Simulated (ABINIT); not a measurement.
# LiNbO3 (R3c): G0W0 with ABINIT, start to end, part 3 of 3

How does a plane-wave GW calculation on LiNbO3 (R3c) run from the first input to the gap?

ABINIT 10.8.3; PBE and many-body steps on it, plane waves. Known limits of the many-body steps: not at the basis limit; no spin-orbit coupling; coarse k mesh.

So far. Step 4 (Empty states on the mesh, 2×2×2 mesh, 574 bands): On this mesh the gap is 3.618 eV. Step 5 (Screening, 2×2×2 mesh, 522 bands, screening to 201.4 eV): Local fields lower ε∞ by 11 %. On a Γ-centred mesh this coarse the value itself is usually too large, while a short band sum pulls it down.

## 6. Self-energy, 2×2×2 mesh, 522 bands, screening to 201.4 eV

The self-energy is evaluated for the states that the input lists, and the levels follow from it, in one-shot runs by the linearised quasiparticle equation.

This step: G0W0 on PBE, plane waves, norm-conserving pseudopotentials.

run.abi reads:

```
acell 3*1.0 Angstrom
rprim 
  2.575800000019 1.487138823389 4.623000000000
  -2.575800000018 1.487138823389 4.623000000000
  0.000000000000 -2.974277646779 4.623000000000
ntypat 3
znucl 3 41 8
natom 10
typat 1 1 2 2 3 3 3 3 3 3
xred 
  0.281500000000 0.281500000000 0.281500000000
  0.781500000000 0.781500000000 0.781500000000
  0.000055000000 0.000055000000 0.000055000000
  0.500055000000 0.500055000000 0.500055000000
  0.112310000000 0.358360000000 0.719590000000
  0.719590000000 0.112310000000 0.358360000000
  0.358360000000 0.719590000000 0.112310000000
  0.219590000000 0.858360000000 0.612310000000
  0.858360000000 0.612310000000 0.219590000000
  0.612310000000 0.219590000000 0.858360000000
pp_dirpath "pseudos"
pseudos "Li.upf, Nb.upf, O.upf"
ecut 37
ngkpt 2 2 2
nshiftk 1
shiftk 0 0 0
kptopt 1
chksymbreak 0
istwfk *1
occopt 1
irdwfk 1
optdriver 4
nband 522
gwcalctyp 0
ecutsigx 37
symsigma 1
nkptgw 4
kptgw 
  0.0000000000 0.0000000000 0.0000000000
  0.5000000000 0.0000000000 0.0000000000
  0.5000000000 0.5000000000 0.0000000000
  0.5000000000 0.5000000000 0.5000000000
bdgw 
  33 36
  33 36
  33 36
  31 36
ecuteps 7.4
irdscr 1
ppmodel 1
indata_prefix "in"
outdata_prefix "out"
tmpdata_prefix "tmp"
```

Command:

```sh
$ OMP_NUM_THREADS=1 mpirun -n 8 abinit run.abi > log
```

Numbers of over 12 decimals in the logs are rounded to 6 here.

The program printed:

```text
.Version 10.8.3 of ABINIT. v10.8.2 released Aug 2026.

 Symmetries : space group R3 c (#161); Bravais hR (rhombohedral)
[... echo of the input left out ...]
== DATASET  1 ==================================================================
-   mpi_nproc: 8, omp_nthreads: 1 (-1 if OMP is not activated)

--- !DatasetInfo
iteration_state: {dtset: 1, }
dimensions: {natom: 10, nkpt: 4, mband: 522, nsppol: 1, nspinor: 1, nspden: 1, mpw: 7739, }
cutoff_energies: {ecut:  37.0, pawecutdg:  -1.0, }
electrons: {nelect:   6.80000000E+01, charge:   0.00000000E+00, occopt:   1.00000000E+00, tsmear:   1.00000000E-02, }

 SIGMA: Calculation of the GW corrections

 Based on a program developped by R.W. Godby, V. Olevano, G. Onida, and L. Reining.
 Incorporated in ABINIT by V. Olevano, G.-M. Rignanese, and M. Torrent.
.Using double precision arithmetic ; gwpc =  8

[... cell and pseudopotentials left out ...]
--------------------------------------------------------------------------------

 ==== K-mesh for the wavefunctions ====
 Number of points in the irreducible wedge :     4
[... list of points left out ...]
 Together with  6 symmetry operations and time-reversal symmetry
 yields     8 points in the full Brillouin Zone.

 ==== Q-mesh for screening function ====
 Number of points in the irreducible wedge :     4
[... list of points left out ...]
 Together with  6 symmetry operations and time-reversal symmetry
 yields     8 points in the full Brillouin Zone.

 vcoul_init : cutoff-mode = AUXILIARY_FUNCTION
 q-points for optical limit:   1
     1)      0.000010    0.000020    0.000030
 setmesh: FFT mesh size selected  =    60x   60x   60
          total number of points  =       216000

 Number of electrons calculated from density =   68.0000; Expected =   68.0000
 average of density, n =  0.094836
 r_s =    1.3603
 omega_plasma =   29.7059 [eV]

 === KS Band Gaps ===
  >>>> For spin  1
   Minimum direct gap =   3.6182 [eV], located at k-point      :   0.0000  0.0000  0.0000
   Fundamental gap    =   3.6182 [eV], Top of valence bands at :   0.0000  0.0000  0.0000
                                       Bottom of conduction at :   0.0000  0.0000  0.0000
 SIGMA fundamental parameters:
 PLASMON POLE MODEL  1
 number of plane-waves for SigmaX                 7739
 number of plane-waves for SigmaC and W            683
 number of plane-waves for wavefunctions          7739
 number of bands                                   522
 number of independent spin polarizations            1
 number of spinorial components                      1
 number of k-points in IBZ                           4
 number of q-points in IBZ                           4
 number of symmetry operations                       6
 number of k-points in BZ                            8
 number of q-points in BZ                            8
 number of frequencies for dSigma/dE                 9
 frequency step for dSigma/dE [eV]                0.25
 number of omega for Sigma on real axis              0
 max omega for Sigma on real axis  [eV]           0.00
 zcut for avoiding poles [eV]                     0.10

 EPSILON^-1 parameters (SCR file):
 dimension of the eps^-1 matrix on file            683
 dimension of the eps^-1 matrix used               683
 number of plane-waves for wavefunctions          7739
 number of bands                                   522
 number of q-points in IBZ                           4
 number of frequencies                               2
 number of real frequencies                          1
 number of imag frequencies                          1

 matrix elements of self-energy operator (all in [eV])

 Perturbative Calculation

--- !SelfEnergy_ee
iteration_state: {dtset: 1, }
kpoint     : [   0.000,    0.000,    0.000, ]
spin       : 1
KS_gap     :    3.618
QP_gap     :    4.989
Delta_QP_KS:    1.371
data: !SigmaeeData |
     Band     E0 <VxcDFT>   SigX SigC(E0)      Z dSigC/dE  Sig(E)    E-E0       E
       33   4.475 -19.870 -24.337   4.232   0.774  -0.292 -20.052  -0.182   4.293
       34   4.475 -19.870 -24.337   4.232   0.774  -0.292 -20.052  -0.182   4.293
       35   8.093 -17.110 -11.208  -4.445   0.815  -0.227 -15.922   1.188   9.282
       36   8.093 -17.110 -11.208  -4.445   0.815  -0.227 -15.922   1.188   9.282

--- !SelfEnergy_ee
iteration_state: {dtset: 1, }
kpoint     : [   0.500,    0.000,    0.000, ]
spin       : 1
KS_gap     :    4.137
QP_gap     :    5.567
Delta_QP_KS:    1.430
data: !SigmaeeData |
     Band     E0 <VxcDFT>   SigX SigC(E0)      Z dSigC/dE  Sig(E)    E-E0       E
       33   4.262 -19.635 -24.169   4.240   0.775  -0.291 -19.863  -0.228   4.034
       34   4.262 -19.635 -24.169   4.240   0.775  -0.291 -19.863  -0.228   4.034
       35   8.398 -17.280 -11.315  -4.486   0.813  -0.230 -16.078   1.202   9.601
       36   8.398 -17.280 -11.315  -4.486   0.813  -0.230 -16.078   1.202   9.601

--- !SelfEnergy_ee
iteration_state: {dtset: 1, }
kpoint     : [   0.500,    0.500,    0.000, ]
spin       : 1
KS_gap     :    3.890
QP_gap     :    5.306
Delta_QP_KS:    1.416
data: !SigmaeeData |
     Band     E0 <VxcDFT>   SigX SigC(E0)      Z dSigC/dE  Sig(E)    E-E0       E
       33   4.006 -20.019 -24.451   4.136   0.778  -0.285 -20.250  -0.231   3.776
       34   4.292 -19.552 -24.117   4.276   0.774  -0.292 -19.776  -0.224   4.068
[...]
--- !SelfEnergy_ee
iteration_state: {dtset: 1, }
kpoint     : [   0.500,    0.500,    0.500, ]
spin       : 1
KS_gap     :    4.981
QP_gap     :    6.470
Delta_QP_KS:    1.489
data: !SigmaeeData |
     Band     E0 <VxcDFT>   SigX SigC(E0)      Z dSigC/dE  Sig(E)    E-E0       E
[...]
32   4.165 -19.525 -24.052   4.223   0.774  -0.292 -19.761  -0.235   3.930
       33   4.165 -19.525 -24.052   4.223   0.774  -0.292 -19.761  -0.235   3.930
       34   4.165 -19.525 -24.052   4.223   0.774  -0.292 -19.761  -0.235   3.930
       35   9.146 -17.542 -11.278  -4.710   0.807  -0.239 -16.288   1.253  10.399
       36   9.146 -17.542 -11.278  -4.710   0.807  -0.239 -16.288   1.253  10.399

 New Fermi energy :        2.361793E-01 Ha ,    6.426767E+00 eV

 === QP Band Gaps ===
  >>>> For spin  1
   Minimum direct gap =   4.9891 [eV], located at k-point      :   0.0000  0.0000  0.0000
   Fundamental gap    =   4.9891 [eV], Top of valence bands at :   0.0000  0.0000  0.0000
                                       Bottom of conduction at :   0.0000  0.0000  0.0000

== END DATASET(S) ==============================================================
================================================================================

 -outvars: echo values of variables after computation  --------
           etotal      0.0000000000E+00
            nband         522
             nkpt           4
          spgroup         161
 [... the other variables as echoed above ...]

 Calculation completed.
```

It took 1.9 min on 8 MPI ranks of Arm Neoverse V2, shared host; peak memory 5.8 GiB.

Numbers from this step:

```yaml
g0w0_gap_on_the_mesh: 4.989 eV
starting_gap_on_the_mesh: 3.618 eV
k_of_the_valence_top: 0, 0, 0
k_of_the_conduction_bottom: 0, 0, 0
z_at_the_valence_top: 0.774
z_at_the_conduction_bottom: 0.815
least_direct_g0w0_gap_on_the_computed_points: 4.989 eV
```

The gap on the mesh goes from 3.62 eV to 4.99 eV, a correction of +1.37 eV.

Limits: finite bands, cutoff and mesh; no spin-orbit coupling; coarse k mesh. v1 is the top filled band, c1 the lowest empty one. The levels before and after the correction (eV, zero at the valence-band top of each column):

|  | conduction bottom | valence top |
| --- | --- | --- |
| Kohn-Sham | 3.62 | 0.00 |
| G0W0 | 4.99 | 0.00 |

|  | level | energy (eV) |
| --- | --- | --- |
| Kohn-Sham | Γ v2-v1 | 0.000 |
| Kohn-Sham | Γ c1-c2 | 3.618 |
| G0W0 | Γ v2-v1 | 0.000 |
| G0W0 | Γ c1-c2 | 4.989 |

## 7. Where the time went

Times are wall times on the hardware named with each run, good to a factor of about two.

| step | time | share | memory (GiB) |
| --- | --- | --- | --- |
| ground state | 53 s | 9 % | 1.1 |
| bands along the symmetry lines | 32 s | 5 % | 0.84 |
| empty states on the mesh | 3.9 min | 39 % | 0.69 |
| screening | 2.9 min | 28 % | 6.8 |
| self-energy | 1.9 min | 18 % | 5.8 |

## 8. Summary of results

```yaml
pbe_gap: 3.58 eV, indirect (only 34 meV under the direct gap)
g0w0_gap_on_the_mesh: 4.99 eV
g0w0_gap_over_the_zone_rigid_shift: 4.96 eV
gw_settings: 2×2×2 mesh, 522 bands, screening to 201.4 eV, Godby-Needs plasmon pole
known_limits: not at the basis limit; no spin-orbit coupling; coarse k mesh
```

G0W0 moves the gap on the mesh from 3.62 eV to 4.99 eV (+1.37 eV), with Z of 0.77 and 0.81 at the edges. The mesh misses the band edges by 0.03 eV in all; a rigid shift gives 4.96 eV for the zone. Local fields lower the RPA ε∞ on this mesh from 5.81 to 5.17; a Γ-centred mesh this coarse tends to raise both, most where the direct gap is narrow, while a short band sum lowers them. Bands and cutoff are finite, so the gap is not at the basis limit. The miss can reach some tenths of an eV and take either sign; the mesh is an error of its own. The 2×2×2 mesh is coarse for this cell, which bears on the long-range parts of exchange and screening. The many-body steps are scalar-relativistic: spin-orbit coupling is not in them.

[Paths, hosts, dates, memory and timing lines, banners, echoed tables and standing remarks are left out of the program output.]

[Logs are printed without paths, hosts, clocks, repeated set-up lines and the standing remarks that a program may print on its own settings, such as how far it seeks lower states.]

[Runs of the session that timed out or met a known fault of the program may be left out.]

[Hosts, paths, dates, database ids (printed as entryN), source tags and the programs' standing remarks are cut or masked in the printed files.]

[G0W0 gaps are taken among the corrected bands and points alone; a level outside them can change the order at an edge.]

[Where the unnamed code stands beside ABINIT at settings called matched, ABINIT's density can come from a denser mesh and the files from another edition; pairs whose starting gaps differed by over 0.03 eV were left out, so agreement reads better than it is.]
